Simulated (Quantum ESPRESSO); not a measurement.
# How MgTe absorbs and reflects light, part 2 of 3

Wanted: where MgTe starts to absorb, how strongly, and its refractive index.

Quantum ESPRESSO 7.5; DFT, PBE, plane waves with norm-conserving potentials (PseudoDojo), scalar-relativistic, independent-particle optical response without local fields and without the non-local commutator.

So far. Step 2 (Ground state): There is a gap, 2.41 eV on this mesh (points off the mesh can give less), so no carriers' term is needed.

**3. Ground state with the final occupations**

Level of this step: DFT, PBE, plane waves with norm-conserving potentials (PseudoDojo), scalar-relativistic, ground state (Quantum ESPRESSO).

The ground state once more, with the occupations that the first run showed to fit.

scf.in reads:

```
&control
  calculation = 'scf'
  prefix = 'x'
  outdir = './tmp'
  pseudo_dir = './'
  verbosity = 'high'
/
&system
  ibrav = 0
  nat = 2
  ntyp = 2
  ecutwfc = 90
  occupations = 'fixed'
/
&electrons
  conv_thr = 1e-09
  electron_maxstep = 100
/
ATOMIC_SPECIES
  Te 1.0 Te.upf
  Mg 1.0 Mg.upf
CELL_PARAMETERS angstrom
  0.000000000000 3.231998823900 3.231998823900
  3.231998823900 0.000000000000 3.231998823900
  3.231998823900 3.231998823900 0.000000000000
ATOMIC_POSITIONS crystal
  Te 0.250000000000 0.250000000000 0.250000000000
  Mg 0.000000000000 0.000000000000 0.000000000000
K_POINTS automatic
  6 6 6 0 0 0
```

The run is started by

```sh
$ mpirun -n 4 pw.x -nk 4 -in scf.in
```

The log of the run:

```text
[banner, memory and clock lines left out]

     using ibrav=0 with symmetry is DISCOURAGED, use correct ibrav instead

     G-vector sticks info

     bravais-lattice index     =            0
     lattice parameter (alat)  =       8.6374  a.u.
     unit-cell volume          =     455.6592 (a.u.)^3
     number of atoms/cell      =            2
     number of atomic types    =            2
     number of electrons       =        26.00
     number of Kohn-Sham states=           13
     kinetic-energy cutoff     =      90.0000  Ry
     charge density cutoff     =     360.0000  Ry
     scf convergence threshold =      1.0E-09
     mixing beta               =       0.7000
     number of iterations used =            8  plain     mixing
     Exchange-correlation= PBE
                           (   1   4   3   4   0   0   0)

     celldm(1)=   8.637440  celldm(2)=   0.000000  celldm(3)=   0.000000
     celldm(4)=   0.000000  celldm(5)=   0.000000  celldm(6)=   0.000000

     crystal axes: (cart. coord. in units of alat)
               a(1) = (   0.000000   0.707107   0.707107 )
               a(2) = (   0.707107   0.000000   0.707107 )
               a(3) = (   0.707107   0.707107   0.000000 )

     reciprocal axes: (cart. coord. in units 2 pi/alat)
               b(1) = ( -0.707107  0.707107  0.707107 )
               b(2) = (  0.707107 -0.707107  0.707107 )
               b(3) = (  0.707107  0.707107 -0.707107 )

     ./Te.upf
     Pseudo is Norm-conserving + core correction, Zval = 16.0
     Generated using ONCVPSP code by D. R. Hamann
     Using radial grid of 1294 points,  6 beta functions with:
                l(1) =   0
                l(2) =   0
                l(3) =   1
                l(4) =   1
                l(5) =   2
                l(6) =   2

     ./Mg.upf
     Pseudo is Norm-conserving, Zval = 10.0
     Generated using ONCVPSP code by D. R. Hamann
     Using radial grid of 1510 points,  4 beta functions with:
                l(1) =   0
                l(2) =   0
                l(3) =   1
                l(4) =   1

     atomic species   valence    mass     pseudopotential
     Te               16.00     1.00000     Te( 1.00)
     Mg               10.00     1.00000     Mg( 1.00)

     24 Sym. Ops. (no inversion) found

                                    s                        frac. trans.

     [... symmetry matrices left out ...]
   Cartesian axes

     site n.     atom                  positions (alat units)
         1        Te     tau(   1) = (   0.3535534   0.3535534   0.3535534  )
         2        Mg     tau(   2) = (   0.0000000   0.0000000   0.0000000  )

   Crystallographic axes

     site n.     atom                  positions (cryst. coord.)
         1        Te     tau(   1) = (  0.2500000  0.2500000  0.2500000  )
         2        Mg     tau(   2) = (  0.0000000  0.0000000  0.0000000  )

     number of k points=    16
                       cart. coord. in units 2pi/alat
        k(    1) = (   0.0000000   0.0000000   0.0000000), wk =   0.0092593
        k(    2) = (   0.1178511   0.1178511  -0.1178511), wk =   0.0740741
        k(    3) = (   0.2357023   0.2357023  -0.2357023), wk =   0.0740741
        k(    4) = (  -0.3535534  -0.3535534   0.3535534), wk =   0.0370370
        k(    5) = (   0.2357023   0.0000000  -0.0000000), wk =   0.0555556
        k(    6) = (   0.3535534   0.1178511  -0.1178511), wk =   0.2222222
        k(    7) = (  -0.2357023  -0.4714045   0.4714045), wk =   0.2222222
        k(    8) = (  -0.1178511  -0.3535534   0.3535534), wk =   0.2222222
        k(    9) = (   0.0000000  -0.2357023   0.2357023), wk =   0.1111111
        k(   10) = (   0.4714045   0.0000000  -0.0000000), wk =   0.0555556
        k(   11) = (  -0.1178511  -0.5892557   0.5892557), wk =   0.2222222
        k(   12) = (  -0.0000000  -0.4714045   0.4714045), wk =   0.1111111
        k(   13) = (  -0.7071068   0.0000000   0.0000000), wk =   0.0277778
        k(   14) = (  -0.2357023  -0.4714045   0.7071068), wk =   0.2222222
        k(   15) = (  -0.1178511  -0.3535534   0.5892557), wk =   0.2222222
        k(   16) = (  -0.7071068   0.2357023   0.0000000), wk =   0.1111111

                       cryst. coord.
[...]
k(    9) = (   0.0000000   0.1666667  -0.1666667), wk =   0.1111111
        k(   10) = (  -0.0000000   0.3333333   0.3333333), wk =   0.0555556
        k(   11) = (   0.0000000   0.3333333  -0.5000000), wk =   0.2222222
        k(   12) = (   0.0000000   0.3333333  -0.3333333), wk =   0.1111111
        k(   13) = (   0.0000000  -0.5000000  -0.5000000), wk =   0.0277778
        k(   14) = (   0.1666667   0.3333333  -0.5000000), wk =   0.2222222
        k(   15) = (   0.1666667   0.3333333  -0.3333333), wk =   0.2222222
        k(   16) = (   0.1666667  -0.5000000  -0.3333333), wk =   0.1111111

     Dense  grid:    52393 G-vectors     FFT dimensions: (  54,  54,  54)

     Initial potential from superposition of free atoms

     starting charge      25.9990, renormalised to      26.0000
     Starting wfcs are   14 randomized atomic wfcs

     Self-consistent Calculation

     iteration #  1     ecut=    90.00 Ry     beta= 0.70
     Davidson diagonalization with overlap

            70 MiB given to the printing process from OS
            39 MiB allocation reported by mallinfo(arena+hblkhd)
------------------
     ethr =  1.00E-02,  avg # of iterations =  2.0

     Threshold (ethr) on eigenvalues was too large:
     Diagonalizing with lowered threshold

     Davidson diagonalization with overlap

            72 MiB given to the printing process from OS
            44 MiB allocation reported by mallinfo(arena+hblkhd)
------------------
     ethr =  2.51E-04,  avg # of iterations =  2.5

     total energy              =    -328.62444877 Ry
     estimated scf accuracy    <       0.05708051 Ry

     iteration #  2     ecut=    90.00 Ry     beta= 0.70
     Davidson diagonalization with overlap

            89 MiB given to the printing process from OS
            54 MiB allocation reported by mallinfo(arena+hblkhd)
------------------
     ethr =  2.20E-04,  avg # of iterations =  2.6

     total energy              =    -328.63779740 Ry
     estimated scf accuracy    <       0.00691684 Ry

     iteration #  3     ecut=    90.00 Ry     beta= 0.70
     Davidson diagonalization with overlap

            90 MiB given to the printing process from OS
            55 MiB allocation reported by mallinfo(arena+hblkhd)
------------------
     ethr =  2.66E-05,  avg # of iterations =  2.1

     total energy              =    -328.63893341 Ry
     estimated scf accuracy    <       0.00027065 Ry

     iteration #  4     ecut=    90.00 Ry     beta= 0.70
     Davidson diagonalization with overlap

            92 MiB given to the printing process from OS
            57 MiB allocation reported by mallinfo(arena+hblkhd)
------------------
     ethr =  1.04E-06,  avg # of iterations =  3.4

     total energy              =    -328.63898142 Ry
     estimated scf accuracy    <       0.00005720 Ry

     iteration #  5     ecut=    90.00 Ry     beta= 0.70
     Davidson diagonalization with overlap

            94 MiB given to the printing process from OS
            59 MiB allocation reported by mallinfo(arena+hblkhd)
------------------
     ethr =  2.20E-07,  avg # of iterations =  2.0

     total energy              =    -328.63899352 Ry
     estimated scf accuracy    <       0.00000026 Ry

     iteration #  6     ecut=    90.00 Ry     beta= 0.70
     Davidson diagonalization with overlap

            95 MiB given to the printing process from OS
            60 MiB allocation reported by mallinfo(arena+hblkhd)
------------------
     ethr =  1.01E-09,  avg # of iterations =  5.1

     total energy              =    -328.63899365 Ry
     estimated scf accuracy    <       0.00000029 Ry

     iteration #  7     ecut=    90.00 Ry     beta= 0.70
     Davidson diagonalization with overlap

            97 MiB given to the printing process from OS
            62 MiB allocation reported by mallinfo(arena+hblkhd)
------------------
     ethr =  1.01E-09,  avg # of iterations =  3.0

     total energy              =    -328.63899373 Ry
     estimated scf accuracy    <       0.00000003 Ry

     iteration #  8     ecut=    90.00 Ry     beta= 0.70
     Davidson diagonalization with overlap

            98 MiB given to the printing process from OS
            63 MiB allocation reported by mallinfo(arena+hblkhd)
------------------
     ethr =  1.25E-10,  avg # of iterations =  2.1

     End of self-consistent calculation

          k = 0.0000 0.0000 0.0000 (  6615 PWs)   bands (ev):

   -70.7007 -37.4666 -37.4666 -37.4666 -30.7145 -30.7145 -30.7145 -30.7070
   -30.7070  -5.7631   4.4253   4.4253   4.4253

     occupation numbers
     1.0000   1.0000   1.0000   1.0000   1.0000   1.0000   1.0000   1.0000
     1.0000   1.0000   1.0000   1.0000   1.0000

          k = 0.1179 0.1179-0.1179 (  6573 PWs)   bands (ev):

   -70.7007 -37.4666 -37.4666 -37.4666 -30.7145 -30.7144 -30.7144 -30.7069
   -30.7069  -5.6342   3.2425   4.3072   4.3072

     occupation numbers
     1.0000   1.0000   1.0000   1.0000   1.0000   1.0000   1.0000   1.0000
     1.0000   1.0000   1.0000   1.0000   1.0000

          k = 0.2357 0.2357-0.2357 (  6573 PWs)   bands (ev):

   -70.7007 -37.4667 -37.4666 -37.4666 -30.7146 -30.7142 -30.7142 -30.7069
   -30.7069  -5.3440   1.8028   4.1006   4.1006

     occupation numbers
     1.0000   1.0000   1.0000   1.0000   1.0000   1.0000   1.0000   1.0000
     1.0000   1.0000   1.0000   1.0000   1.0000

          k =-0.3536-0.3536 0.3536 (  6550 PWs)   bands (ev):

   -70.7007 -37.4667 -37.4666 -37.4666 -30.7147 -30.7142 -30.7142 -30.7068
   -30.7068  -5.1775   1.2189   4.0087   4.0087

     occupation numbers
     1.0000   1.0000   1.0000   1.0000   1.0000   1.0000   1.0000   1.0000
     1.0000   1.0000   1.0000   1.0000   1.0000

     [... further k points left out ...]

     highest occupied level (ev):     4.4253

!    total energy              =    -328.63899374 Ry
     estimated scf accuracy    <          1.6E-10 Ry

     The total energy is the sum of the following terms:
     one-electron contribution =    -219.51209159 Ry
     hartree contribution      =     110.65101326 Ry
     xc contribution           =     -65.14821688 Ry
     ewald contribution        =    -154.62969853 Ry

     convergence has been achieved in   8 iterations

     XML data file, charge density, pseudopotentials, collected wavefunctions

                                        0.00s GPU  (     138 calls)
```

Run time: 6.7 s. Hardware: 4 MPI ranks of Arm Neoverse V2, shared host; peak memory 0.1 GiB; 26 s of CPU time.

**4. Bands on the whole mesh, 9×9×9**

The response needs many more empty bands than the density does.

This step: DFT, PBE, plane waves with norm-conserving potentials (PseudoDojo), scalar-relativistic, bands at fixed density (Quantum ESPRESSO 7.5).

nscf.in, as its differences from scf.in of step 3:

```diff
@@ -1,3 +1,3 @@
 &control
-  calculation = 'scf'
+  calculation = 'nscf'
   prefix = 'x'
@@ -5,3 +5,2 @@
   pseudo_dir = './'
-  verbosity = 'high'
 /
@@ -13,2 +12,5 @@
   occupations = 'fixed'
+  nbnd = 40
+  nosym = .true.
+  noinv = .true.
 /
@@ -17,2 +19,3 @@
   electron_maxstep = 100
+  diago_full_acc = .true.
 /
@@ -29,2 +32,2 @@
 K_POINTS automatic
-  6 6 6 0 0 0
+  9 9 9 0 0 0
```

The run is started by

```sh
$ mpirun -n 4 pw.x -nk 4 -in nscf.in
```

The log of the run:

```text
[banner, memory and clock lines left out]

     Atomic positions and unit cell read from directory:

     G-vector sticks info

     bravais-lattice index     =            0
     lattice parameter (alat)  =       8.6374  a.u.
     unit-cell volume          =     455.6592 (a.u.)^3
     number of atoms/cell      =            2
     number of atomic types    =            2
     number of electrons       =        26.00
     number of Kohn-Sham states=           40
     kinetic-energy cutoff     =      90.0000  Ry
     charge density cutoff     =     360.0000  Ry
     Exchange-correlation= PBE
                           (   1   4   3   4   0   0   0)

     celldm(1)=   8.637440  celldm(2)=   0.000000  celldm(3)=   0.000000
     celldm(4)=   0.000000  celldm(5)=   0.000000  celldm(6)=   0.000000

     crystal axes: (cart. coord. in units of alat)
               a(1) = (   0.000000   0.707107   0.707107 )
               a(2) = (   0.707107   0.000000   0.707107 )
               a(3) = (   0.707107   0.707107   0.000000 )

     reciprocal axes: (cart. coord. in units 2 pi/alat)
               b(1) = ( -0.707107  0.707107  0.707107 )
               b(2) = (  0.707107 -0.707107  0.707107 )
               b(3) = (  0.707107  0.707107 -0.707107 )

     ./Te.upf
     Pseudo is Norm-conserving + core correction, Zval = 16.0
     Generated using ONCVPSP code by D. R. Hamann
     Using radial grid of 1294 points,  6 beta functions with:
                l(1) =   0
                l(2) =   0
                l(3) =   1
                l(4) =   1
                l(5) =   2
                l(6) =   2

     ./Mg.upf
     Pseudo is Norm-conserving, Zval = 10.0
     Generated using ONCVPSP code by D. R. Hamann
     Using radial grid of 1510 points,  4 beta functions with:
                l(1) =   0
                l(2) =   0
                l(3) =   1
                l(4) =   1

     atomic species   valence    mass     pseudopotential
     Te               16.00     1.00000     Te( 1.00)
     Mg               10.00     1.00000     Mg( 1.00)

     No symmetry found

   Cartesian axes

     site n.     atom                  positions (alat units)
         1        Te     tau(   1) = (   0.3535534   0.3535534   0.3535534  )
         2        Mg     tau(   2) = (   0.0000000   0.0000000   0.0000000  )

     number of k points=   729

     Number of k-points >= 100: set verbosity='high' to print them.

     Dense  grid:    52393 G-vectors     FFT dimensions: (  54,  54,  54)

     The potential is recalculated from file :

     Starting wfcs are   14 randomized atomic wfcs +   26 random wfcs

     Band Structure Calculation
     Davidson diagonalization with overlap

     ethr =  3.85E-12,  avg # of iterations = 38.3

     End of band structure calculation

     Number of k-points >= 100: set verbosity='high' to print the bands.

     highest occupied, lowest unoccupied level (ev):     4.4254    6.8323

     XML data file, pseudopotentials, collected wavefunctions

                                        0.00s GPU  (    8307 calls)

[... left out ...]
ulation
     Davidson diagonalization with overlap

     ethr =  3.85E-12,  avg # of iterations = 38.3

     End of band structure calculation

     Number of k-points >= 100: set verbosity='high' to print the bands.

     highest occupied, lowest unoccupied level (ev):     4.4254    6.8323

     XML data file, pseudopotentials, collected wavefunctions

                                        0.00s GPU  (    8307 calls)
```

Run time: 11 min. Hardware: 4 MPI ranks; peak memory 0.08 GiB; 44 min of CPU time.

[end of part 2 of 3]

[Machine, clock, banner and «Message from routine» lines are left out of the logs.]

[Logs are printed without paths, hosts, clocks, repeated set-up lines and the standing remarks that a program may print on its own settings, such as how far it seeks lower states.]

[Hosts, paths, dates, database ids (printed as entryN), source tags and the programs' standing remarks are cut or masked in the printed files.]
